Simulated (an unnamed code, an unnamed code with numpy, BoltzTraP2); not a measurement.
# TlBr: deformation potentials from strained cells, part 2 of 2

Wanted: volume and shear deformation potentials of TlBr, with elastic constants from the same runs. The cell was relaxed beforehand at this level; its volume lies 12.2 % under that of the starting entry.

unnamed code; DFT LDA, scalar-relativistic, plane waves, PAW.

So far. Step 5 (Strained cell: uniform, -0.5 %): The pressure is 0.43 GPa.

## (11) Strained cell: along z, -0.5 %

The cell differs from the one that the last finished run ended in (c 4.752 → 4.705 Å).

File input.yaml:

```yaml
crystal:
  lattice:
    - [2.1367276906, -5.9401741779, 0.0]
    - [2.1367276906, 5.9401741779, 0.0]
    - [0.0, 0.0, 4.7050590299]
  atoms:
    - { symbol: Tl, position: [0.3941227123, 0.6058772877, 0.75] }
    - { symbol: Tl, position: [0.6058772877, 0.3941227123, 0.25] }
    - { symbol: Br, position: [0.8614859744, 0.1385140256, 0.25] }
    - { symbol: Br, position: [0.1385140256, 0.8614859744, 0.75] }
kpoints:
  mp_grid: { grid: [6, 6, 6] }
hamiltonian:
  xc: lda
scf:
  occupations: { method: gaussian, width: 0.01 }
  n_extra_bands: 7
output:
  forces: true
  stress: true
  eigenvalues: true
  eigenstates:
    kpoints:
      - [0.5, 0.5, -0.373899097]
      - [-0.210803164, -0.210803164, 0.0]
      - [0.5, 0.5, -0.377773785]
  write_potential: true
  volumetric_format: npy
relax:
  adjacent_minimum: "off"
  f_tol: 0.002
  max_steps: 30
```

Command:

```console
> dft run input.yaml --threads 2 --pin off --max-ram 5120MiB --backend cpu --events-out ev --progress --plain --runs-dir out
```

Run time: 7.9 s. Hardware: 2 threads of Intel Xeon 6975P-C (Granite Rapids), shared host; peak memory 0.5 GiB.

From the run's Fermi level; bands 1 to 20 are filled. Levels at the listed points:

```
     k1       k2       k3  band 18 (eV)  band 19 (eV)  band 20 (eV)  band 21 (eV)  band 22 (eV)  band 23 (eV)
    0.5      0.5  -0.3739        -2.274        -1.459       -0.8148        0.8106         1.887         4.215
-0.2108  -0.2108        0        -2.309         -1.52        -1.288        0.9014         2.068         2.191
    0.5      0.5  -0.3778        -2.271        -1.453       -0.8149        0.8119         1.874         4.204
```

## (12) Deformation potentials

Levels of different cells share no zero. Differences between bands need none; single edges are taken against the potential at the nuclei.

This step: DFT LDA, scalar-relativistic, plane waves, PAW (unnamed code with numpy post-processing).

Numbers from this step:

* modulus for uniform scaling (Voigt): 27.7 GPa
* conduction volume potential: -0.599 eV, from the electrostatic potential at the nuclei
* valence volume potential: -2.743 eV, from the electrostatic potential at the nuclei
* longitudinal constants: 37, 46.2, 38.2 GPa, along x, y and z of the run's Cartesian frame, ions relaxed
* effective acoustic potentials: 1.08, 2.83 eV, electrons and holes, as the scattering model takes them: the volume part, with a shear part where a uniaxial potential or b and d were obtained; below cubic symmetry the r.m.s. over the strain directions that were run, each counted once
* bulk modulus: 27.4 GPa
* volume deformation potential of the gap: 2.144 eV, dE_gap/dlnV
* pressure coefficient of the gap: -80.6 meV/GPa

Central differences at +-0.005; hydro per unit volume strain; mean over a degenerate set; potential at the nuclei: smooth potential under a Gaussian of 0.2 Å, mean over atoms; neither reference gives absolute potentials. Deformation, by row:

```
strain        band            point  kx (Å⁻¹)  ky (Å⁻¹)  kz (Å⁻¹)  dE/d(strain), from the electrostatic potential at the nuclei (eV)  the same from the deepest semicore band (eV)  lowest branch less the mean (eV)  highest branch less the mean (eV)
 hydro  conduction  (-0.5,0.5,0.37)         0     0.529    -0.497                                                             -0.599                                             -                                 -                                  -
 hydro  conduction   Γ-SIGMA_0 0.75     -0.62         0         0                                                              -0.52                                             -                                 -                                  -
 hydro     valence  (-0.5,0.5,0.38)         0     0.529    -0.502                                                             -2.743                                             -                                 -                                  -
    xx  conduction  (-0.5,0.5,0.37)         0     0.529    -0.497                                                             -1.826                                             -                                 -                                  -
    xx  conduction   Γ-SIGMA_0 0.75     -0.62         0         0                                                              1.211                                             -                                 -                                  -
    xx     valence  (-0.5,0.5,0.38)         0     0.529    -0.502                                                             -3.627                                             -                                 -                                  -
    yy  conduction  (-0.5,0.5,0.37)         0     0.529    -0.497                                                              0.287                                             -                                 -                                  -
    yy  conduction   Γ-SIGMA_0 0.75     -0.62         0         0                                                             -0.735                                             -                                 -                                  -
    yy     valence  (-0.5,0.5,0.38)         0     0.529    -0.502                                                             -2.653                                             -                                 -                                  -
    zz  conduction  (-0.5,0.5,0.37)         0     0.529    -0.497                                                             -0.263                                             -                                 -                                  -
    zz  conduction   Γ-SIGMA_0 0.75     -0.62         0         0                                                             -2.034                                             -                                 -                                  -
    zz     valence  (-0.5,0.5,0.38)         0     0.529    -0.502                                                             -1.966                                             -                                 -                                  -
```

One per cent more volume, by uniform scaling, moves the gap of 1.63 eV by +21 meV.

## (13) Results

```yaml
modulus_for_uniform_scaling_voigt: 27.7 GPa
conduction_volume_potential: -0.599 eV, from the electrostatic potential at the nuclei
valence_volume_potential: -2.743 eV, from the electrostatic potential at the nuclei
longitudinal_constants: 37, 46.2, 38.2 GPa, along x, y and z of the run's Cartesian frame, ions relaxed
effective_acoustic_potentials: 1.08, 2.83 eV, electrons and holes, as the scattering model takes them: the volume part, with a shear part where a uniaxial potential or b and d were obtained; below cubic symmetry the r.m.s. over the strain directions that were run, each counted once
bulk_modulus: 27.4 GPa
volume_deformation_potential_of_the_gap: 2.144 eV, dE_gap/dlnV
pressure_coefficient_of_the_gap: -80.6 meV/GPa
```

The gap changes by 2.14 eV per unit of uniform volume strain, and by -81 meV per GPa of hydrostatic pressure. Uniform shrinking of the cell narrows the gap. Differences between bands need no reference. Shifts of a single edge depend on the reference, and the one used here is not absolute. Spin–orbit coupling is left out, which can shift and split bands of the heavier elements.

[Launcher and loader lines and one remark on files are left out of these logs.]

[Logs are printed without paths, hosts, clocks, repeated set-up lines and the standing remarks that a program may print on its own settings, such as how far it seeks lower states.]

[Hosts, paths, dates, database ids (printed as entryN), source tags and the programs' standing remarks are cut or masked in the printed files.]
